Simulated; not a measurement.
# Rock-salt MnS, displaced supercell (64 atoms) in motion, part 2 of 3

How do the atoms of rock-salt MnS, displaced supercell (64 atoms) move, and what local order do they keep?

Kohn-Sham DFT, LDA, PAW (set soft_2), plane waves.

The cell: 32 Mn and 32 S. Without a Hubbard term or exact exchange, open shells on Mn are likely too delocalised. Only the Γ point is sampled, in a cell whose shortest periodic width is 10 Å.

So far. Step 2 (Single point at the start): The r.m.s. force component of 0.14 eV/Å sets the starting point.

The database entry behind the starting cell differs from later determinations by our own check (an axis about 0.2 % short against later determinations), so it need not match the best structure at ambient conditions.

**3. Dynamics started at 400 K**

Without a thermostat the total energy must stay constant, which tests forces and time step. The time step is 2.0 fs.

Input file input.yaml:

```yaml
crystal:
  lattice:
    - [10.31382, 0.0, 0.0]
    - [0.0, 10.31382, 0.0]
    - [0.0, 0.0, 10.418]
  atoms:
    [... the 64 atom lines of step 2 ...]
magnetization:
  spin_polarized: true
kpoints:
  mp_grid: { grid: [1, 1, 1] }
hamiltonian:
  xc: lda
scf:
  occupations: { method: fermi_dirac, width: 0.025 }
  lower_state_search: "off"
output:
  forces: true
md:
  timestep: 2.0
  n_steps: 48
  ensemble: nve
  temperature: 400
  initial_velocities: maxwell_boltzmann
  seed: 1005
```

Started as:

```
$ dft run input.yaml --threads 4 --pin off --max-ram 8192MiB --backend cpu --events-out ev --progress --plain --runs-dir out
```

Numbers of over 12 decimals in the logs are rounded to 6 here.

The log of the run:

```text
Warning: md: disabling space-group detection — thermal motion breaks the input geometry's symmetry, so no spatial operation reduces the k-mesh or symmetrises the density; time reversal is kept, so that k and −k are solved as one point where they differ and the mesh holds both, and exact exchange and, on two spinor components, a DFT+U term hold to it where the run has them: [...]
[...]
Crystal: 64 atoms, lattice volume = 1108.214 Å³
Basis set: ecut = 420 eV, 21727 PW (Γ)
Bands: 490, of which v1, the nominal top of the filled ones, is band 336 counted from 1 (335 counted from 0)
Symmetry: 1 space group operations
k-points: 1
[...]
Starting moments: Σ|m| = 144 μB on 32 of 64 sites
[...]
SCF iter   1: F=—  HF=-150798.773586 eV  |F-HF|=—  |Δ(HF+E_count)|=         —  Δρ=8.00e-2 (↑8.00e-2 ↓7.65e-2)  dr2=2.63e2  dr2_m=7.21e0  M=-7.321 μB ∫|m|=121.458 μB  β_m=0.30  ethr=3.10e-3  ⟨swp⟩=5.0  Hψ=3176  notcnv=0  defer=78
[...]
SCF iter  23: F=-150762.193142 eV  HF=-150762.193142 eV  |F-HF|=6.47e-8  |Δ(HF+E_count)|=   2.04e-9  Δρ=1.24e-6 (↑1.16e-6 ↓1.24e-6)  dr2=7.73e-8  dr2_m=4.51e-9  M=-9.713 μB ∫|m|=135.515 μB  ethr=1.49e-11  ⟨swp⟩=3.0  Hψ=2324  notcnv=0
SCF 1 converged in 23 iterations: F = -150762.193142 eV  dr2 = 7.73e-8
[...]
md step     0: t =     0.00 fs  T =   400.0 K  F+E_penalty+E_count = -150762.19314174 eV  E_kin = 3.257352 eV  conserved = -150758.93578977 eV  (23 SCF iters)
[... from here on, the SCF cycles and remarks between the steps are left out ...]
md step     1: t =     2.00 fs  T =   398.8 K  F+E_penalty+E_count = -150762.18336912 eV  E_kin = 3.247578 eV  conserved = -150758.93579094 eV  (15 SCF iters)
md step     2: t =     4.00 fs  T =   395.6 K  F+E_penalty+E_count = -150762.15694876 eV  E_kin = 3.221172 eV  conserved = -150758.93577680 eV  (15 SCF iters)
md step     3: t =     6.00 fs  T =   390.3 K  F+E_penalty+E_count = -150762.11425649 eV  E_kin = 3.178513 eV  conserved = -150758.93574369 eV  (15 SCF iters)
md step     4: t =     8.00 fs  T =   383.2 K  F+E_penalty+E_count = -150762.05597887 eV  E_kin = 3.120287 eV  conserved = -150758.93569193 eV  (15 SCF iters)
md step     5: t =    10.00 fs  T =   374.2 K  F+E_penalty+E_count = -150761.98310458 eV  E_kin = 3.047482 eV  conserved = -150758.93562228 eV  (15 SCF iters)
md step     6: t =    12.00 fs  T =   363.7 K  F+E_penalty+E_count = -150761.89691109 eV  E_kin = 2.961375 eV  conserved = -150758.93553560 eV  (15 SCF iters)
md step     7: t =    14.00 fs  T =   351.6 K  F+E_penalty+E_count = -150761.79894561 eV  E_kin = 2.863512 eV  conserved = -150758.93543350 eV  (15 SCF iters)
md step     8: t =    16.00 fs  T =   338.4 K  F+E_penalty+E_count = -150761.69099912 eV  E_kin = 2.755681 eV  conserved = -150758.93531802 eV  (15 SCF iters)
md step     9: t =    18.00 fs  T =   324.2 K  F+E_penalty+E_count = -150761.57507296 eV  E_kin = 2.639882 eV  conserved = -150758.93519139 eV  (15 SCF iters)
md step    10: t =    20.00 fs  T =   309.2 K  F+E_penalty+E_count = -150761.45333788 eV  E_kin = 2.518283 eV  conserved = -150758.93505494 eV  (14 SCF iters)
md step    11: t =    22.00 fs  T =   293.9 K  F+E_penalty+E_count = -150761.32808592 eV  E_kin = 2.393181 eV  conserved = -150758.93490454 eV  (12 SCF iters)
md step    12: t =    24.00 fs  T =   278.4 K  F+E_penalty+E_count = -150761.20167516 eV  E_kin = 2.266929 eV  conserved = -150758.93474617 eV  (12 SCF iters)
md step    13: t =    26.00 fs  T =   263.0 K  F+E_penalty+E_count = -150761.07647081 eV  E_kin = 2.141879 eV  conserved = -150758.93459211 eV  (12 SCF iters)
md step    14: t =    28.00 fs  T =   248.1 K  F+E_penalty+E_count = -150760.95478114 eV  E_kin = 2.020335 eV  conserved = -150758.93444661 eV  (12 SCF iters)
md step    15: t =    30.00 fs  T =   233.9 K  F+E_penalty+E_count = -150760.83879217 eV  E_kin = 1.904479 eV  conserved = -150758.93431303 eV  (12 SCF iters)
md step    16: t =    32.00 fs  T =   220.6 K  F+E_penalty+E_count = -150760.73050293 eV  E_kin = 1.796308 eV  conserved = -150758.93419446 eV  (12 SCF iters)
md step    17: t =    34.00 fs  T =   208.5 K  F+E_penalty+E_count = -150760.63166429 eV  E_kin = 1.697570 eV  conserved = -150758.93409478 eV  (12 SCF iters)
md step    18: t =    36.00 fs  T =   197.7 K  F+E_penalty+E_count = -150760.54372418 eV  E_kin = 1.609706 eV  conserved = -150758.93401772 eV  (12 SCF iters)
md step    19: t =    38.00 fs  T =   188.4 K  F+E_penalty+E_count = -150760.46778253 eV  E_kin = 1.533817 eV  conserved = -150758.93396555 eV  (12 SCF iters)
md step    20: t =    40.00 fs  T =   180.6 K  F+E_penalty+E_count = -150760.40455890 eV  E_kin = 1.470620 eV  conserved = -150758.93393885 eV  (12 SCF iters)
md step    21: t =    42.00 fs  T =   174.4 K  F+E_penalty+E_count = -150760.35437548 eV  E_kin = 1.420438 eV  conserved = -150758.93393788 eV  (12 SCF iters)
md step    22: t =    44.00 fs  T =   169.9 K  F+E_penalty+E_count = -150760.31715731 eV  E_kin = 1.383196 eV  conserved = -150758.93396162 eV  (12 SCF iters)
md step    23: t =    46.00 fs  T =   166.8 K  F+E_penalty+E_count = -150760.29245043 eV  E_kin = 1.358443 eV  conserved = -150758.93400711 eV  (12 SCF iters)
[...]
md step    41: t =    82.00 fs  T =   205.9 K  F+E_penalty+E_count = -150760.61181176 eV  E_kin = 1.677030 eV  conserved = -150758.93478158 eV  (12 SCF iters)
md step    42: t =    84.00 fs  T =   206.7 K  F+E_penalty+E_count = -150760.61812753 eV  E_kin = 1.683383 eV  conserved = -150758.93474487 eV  (12 SCF iters)
md step    43: t =    86.00 fs  T =   207.3 K  F+E_penalty+E_count = -150760.62302957 eV  E_kin = 1.688322 eV  conserved = -150758.93470738 eV  (12 SCF iters)
md step    44: t =    88.00 fs  T =   207.8 K  F+E_penalty+E_count = -150760.62707860 eV  E_kin = 1.692407 eV  conserved = -150758.93467131 eV  (12 SCF iters)
md step    45: t =    90.00 fs  T =   208.3 K  F+E_penalty+E_count = -150760.63081915 eV  E_kin = 1.696180 eV  conserved = -150758.93463869 eV  (12 SCF iters)
md step    46: t =    92.00 fs  T =   208.8 K  F+E_penalty+E_count = -150760.63474965 eV  E_kin = 1.700139 eV  conserved = -150758.93461094 eV  (12 SCF iters)
md step    47: t =    94.00 fs  T =   209.3 K  F+E_penalty+E_count = -150760.63929897 eV  E_kin = 1.704710 eV  conserved = -150758.93458889 eV  (12 SCF iters)
md step    48: t =    96.00 fs  T =   210.0 K  F+E_penalty+E_count = -150760.64481046 eV  E_kin = 1.710238 eV  conserved = -150758.93457290 eV  (12 SCF iters)
SCF converged after 12 iterations
Magnetization: -9.8134 μB (331.0933 up, 340.9067 down)
Absolute magnetization: 133.9966 μB (∫|ρ↑−ρ↓|, with the PAW one-centre terms)
[...]
Per-site moments (μB) at R_I (Å): [(-3.772244, 0.974214), (-0.026143, 0.974214), (3.682455, 0.988227), (0.000516712, 0.963521), (-3.657426, 0.957241), [...]
Free energy (F): -150760.644810 eV
[...]
Internal energy: -150760.613612 eV  (E = F + TS)
E sigma→0 (E₀):  -150760.629211 eV
Entropy (-TS):   -0.031198 eV (-0.487 meV/atom)
Fermi energy:    10.269705 eV
[...]
--- Forces (eV/Å), atoms counted from 1 ---
  atom   1  Mn    -0.58732887    -0.12805339    -0.09736187
  atom   2  S      1.08153666     0.04376913    -0.26920826
  atom   3  Mn    -0.35285947    -0.05225380    -0.11291379
  atom   4  S      0.27804757    -0.08146911    -0.82304639
  atom   5  Mn     0.23521968     0.48871339     0.64962909
  atom   6  S      0.02622007     0.11532547    -0.00601691
  atom   7  Mn    -0.09163432    -0.09157965    -0.03539931
  atom   8  S     -0.01787945     0.10040813    -0.16672825
  atom   9  Mn    -0.40077998     0.26880659     0.12873276
  atom  10  S      0.32399173     0.19773466     0.25029680
  atom  11  Mn    -0.14101006    -0.21481738     0.03569021
  atom  12  S     -0.11752776     0.12737163     0.01315051
  atom  13  Mn    -0.11278733    -0.15201714     0.13693021
  atom  14  S      0.19449141     0.17133318     0.04166931
[...]
atom  63  Mn    -0.13339702    -0.10477634     0.12732191
  atom  64  S     -0.19256845    -0.14273893    -0.81007315
  max |Σ_I F_I| component: 1.09e-4 eV/Å
--- MD trajectory: 48 steps, t = 0.0 → 96.0 fs ---
  final state: T = 210.0 K   F+E_penalty+E_count = -150760.64481046 eV   E_kin = 1.710238 eV
  conserved energy: peak-to-peak 1.853e-3 eV (2.895e-5 eV/atom) over 96.0 fs
```

Run time: 30 min. Hardware: 4 threads of Arm Neoverse V2, shared host; peak memory 2.9 GiB.

The program notes that it switched symmetry off.

The trajectory, sampled:

| time (fs) | T (K) | potential (meV/atom) | conserved (meV/atom) |
| --- | --- | --- | --- |
| 0.0 | 400 | 0.0 | 0.00 |
| 6.0 | 390 | 1.2 | 0.00 |
| 12.0 | 364 | 4.6 | 0.00 |
| 20.0 | 309 | 11.6 | 0.01 |
| 26.0 | 263 | 17.4 | 0.02 |
| 32.0 | 221 | 22.9 | 0.02 |
| 38.0 | 188 | 27.0 | 0.03 |
| 44.0 | 170 | 29.3 | 0.03 |
| 52.0 | 166 | 29.8 | 0.02 |
| 58.0 | 173 | 28.9 | 0.02 |
| 64.0 | 184 | 27.5 | 0.02 |
| 70.0 | 195 | 26.1 | 0.01 |
| 76.0 | 202 | 25.2 | 0.01 |
| 84.0 | 207 | 24.6 | 0.02 |
| 90.0 | 208 | 24.4 | 0.02 |
| 96.0 | 210 | 24.2 | 0.02 |

Mean square displacement from the first frame to the last: Mn 0.067 Å², S 0.038 Å².

Table of mean square displacement by time lag:

| time lag (fs) | Mn (Å²) | S (Å²) |
| --- | --- | --- |
| 2.0 | 4.7e-5 | 6.5e-5 |
| 4.0 | 1.9e-4 | 2.6e-4 |
| 6.0 | 4.2e-4 | 5.7e-4 |
| 8.0 | 7.3e-4 | 0.00101 |
| 10.0 | 0.00114 | 0.00156 |
| 12.0 | 0.00163 | 0.00221 |
| 14.0 | 0.00220 | 0.00297 |
| 16.0 | 0.00285 | 0.00381 |
| 18.0 | 0.00357 | 0.00474 |
| 20.0 | 0.00436 | 0.00574 |
| 22.0 | 0.00523 | 0.00681 |
| 24.0 | 0.00616 | 0.00794 |
| 26.0 | 0.00715 | 0.00911 |
| 28.0 | 0.00820 | 0.0103 |
| 30.0 | 0.00931 | 0.0116 |
| 32.0 | 0.0105 | 0.0128 |
| 34.0 | 0.0117 | 0.0141 |
| 36.0 | 0.0129 | 0.0154 |
| 38.0 | 0.0143 | 0.0166 |
| 40.0 | 0.0156 | 0.0179 |
| 42.0 | 0.0170 | 0.0191 |
| 44.0 | 0.0184 | 0.0203 |
| 46.0 | 0.0199 | 0.0215 |
| 48.0 | 0.0214 | 0.0226 |

Over the second half of 96 fs the temperature averages 192 K, rising from about 168 to 209 K (means over the first and last quarter of that half). The conserved energy stays within 0.029 meV/atom, peak to peak. From first frame to last Mn has the largest mean square displacement, 0.067 Å² at the end; the farthest move is 0.45 Å. The mean temperature of 192 K lies well off the 400 K of the input: without a thermostat, part of the starting kinetic energy flows into potential energy (about half from a start near a minimum). The run spans 0.10 ps, too short for its means to be equilibrium values.

**4. Local order late in the run**

The g(r) is a mean over the second half; what follows it is taken at the last frame.

Bonds before and after, by the cutoffs listed below:

```csv
pair,bonds before,bonds after,mean before (Å),mean after (Å),spread before (Å),spread after (Å)
Mn-S,192,192,2.588,2.597,0.046,0.150
```

Density 4.17 g/cm³, 17.32 Å³ an atom.

Mean of 14 frames. Pair distribution functions g(r), in bins of 0.1 Å:

| r (Å) | total | Mn-Mn | Mn-S | S-S |
| --- | --- | --- | --- | --- |
| 2.15 | 0.00 | 0.00 | 0.00 | 0.00 |
| 2.25 | 0.07 | 0.00 | 0.13 | 0.00 |
| 2.35 | 0.89 | 0.00 | 1.79 | 0.00 |
| 2.45 | 2.67 | 0.00 | 5.33 | 0.00 |
| 2.55 | 3.66 | 0.00 | 7.33 | 0.00 |
| 2.65 | 3.15 | 0.00 | 6.31 | 0.00 |
| 2.75 | 1.06 | 0.00 | 2.12 | 0.00 |
| 2.85 | 0.52 | 0.00 | 1.05 | 0.00 |
| 2.95 | 0.28 | 0.00 | 0.55 | 0.00 |
| 3.05 | 0.10 | 0.08 | 0.15 | 0.00 |
| 3.15 | 0.01 | 0.05 | 0.00 | 0.00 |
| 3.25 | 0.15 | 0.62 | 0.00 | 0.00 |
| 3.35 | 0.41 | 1.32 | 0.00 | 0.34 |
| 3.45 | 1.23 | 2.86 | 0.00 | 2.04 |
| 3.55 | 2.67 | 4.69 | 0.00 | 6.00 |
| 3.65 | 3.27 | 5.59 | 0.00 | 7.49 |
| 3.75 | 2.65 | 4.66 | 0.00 | 5.94 |
| 3.85 | 1.16 | 2.48 | 0.00 | 2.17 |
| 3.95 | 0.64 | 1.80 | 0.01 | 0.73 |
| 4.05 | 0.24 | 0.55 | 0.19 | 0.02 |
| 4.15 | 0.28 | 0.04 | 0.54 | 0.00 |
| 4.25 | 0.49 | 0.02 | 0.96 | 0.00 |
| 4.35 | 0.80 | 0.00 | 1.60 | 0.00 |
| 4.45 | 1.29 | 0.00 | 2.59 | 0.00 |
| 4.55 | 1.33 | 0.00 | 2.67 | 0.00 |
| 4.65 | 0.81 | 0.00 | 1.62 | 0.00 |
| 4.75 | 0.28 | 0.00 | 0.57 | 0.00 |
| 4.85 | 0.21 | 0.23 | 0.21 | 0.18 |
| 4.95 | 0.31 | 0.59 | 0.03 | 0.58 |
| 5.05 | 0.70 | 1.55 | 0.01 | 1.23 |
| 5.15 | 0.69 | 1.06 | 0.00 | 1.72 |
| 5.25 | 0.68 | 1.42 | 0.03 | 1.26 |
| 5.35 | 0.49 | 0.73 | 0.21 | 0.82 |
| 5.45 | 0.53 | 0.53 | 0.66 | 0.29 |
| 5.55 | 0.98 | 0.02 | 1.89 | 0.11 |
| 5.65 | 1.70 | 0.04 | 3.37 | 0.00 |
| 5.75 | 2.40 | 0.11 | 4.74 | 0.00 |
| 5.85 | 2.24 | 0.21 | 4.36 | 0.02 |
| 5.95 | 1.54 | 0.56 | 2.73 | 0.14 |
| 6.05 | 1.05 | 1.21 | 1.21 | 0.56 |
| 6.15 | 1.18 | 1.92 | 0.44 | 1.94 |
| 6.25 | 1.78 | 3.01 | 0.13 | 3.85 |
| 6.35 | 2.07 | 3.26 | 0.02 | 4.96 |
| 6.45 | 1.55 | 2.95 | 0.01 | 3.25 |

Bonds by pair of elements; cutoffs follow the first minimum of g(r), held within bounds set by covalent radii, and pairs that aren't listed don't count as bonded:

```csv
pair A-B,cutoff (Å),bonds,mean length (Å),spread (Å),shortest (Å),B about A,A about B
Mn-S,3.25,192,2.60,0.15,2.31,6,6
```

How many atoms have how many bonded neighbours:

```csv
element,mean,6
Mn,6,32
S,6,32
```

Bond angles, per cent of each kind in bins of 5°:

```csv
angle (°),Mn-S-Mn,S-Mn-S
75–80,2.1,1.5
80–85,10.8,11.3
85–90,27.7,29.0
90–95,27.1,26.0
95–100,9.6,10.4
100–105,2.5,1.9
105–110,0.2,0.0
110–115,0.0,0.0
115–120,0.0,0.0
120–125,0.0,0.0
125–130,0.0,0.0
130–135,0.0,0.0
135–140,0.0,0.0
140–145,0.0,0.0
145–150,0.0,0.0
150–155,0.0,0.0
155–160,0.0,0.2
160–165,1.2,1.2
165–170,3.3,5.0
170–175,8.8,7.1
175–180,6.7,6.5
```

Bond angles (no mean is given where the spread exceeds 20°):

| angle | count | mean (°) | spread (°) |
| --- | --- | --- | --- |
| Mn-S-Mn | 480 | - | - |
| S-Mn-S | 480 | - | - |

For some of the pairs, g(r) has its first main peak near 3.63 Å (Mn-Mn), 2.57 Å (Mn-S) and 3.64 Å (S-S). By these cutoffs all Mn atoms have 6 and all S atoms have 6 bonded neighbours.

(Part 2 of 3 ends here.)

[Logs are printed without paths, hosts, clocks, repeated set-up lines and the standing remarks that a program may print on its own settings, such as how far it seeks lower states.]

[Hosts, paths, dates, database ids (printed as entryN), source tags and the programs' standing remarks are cut or masked in the printed files.]
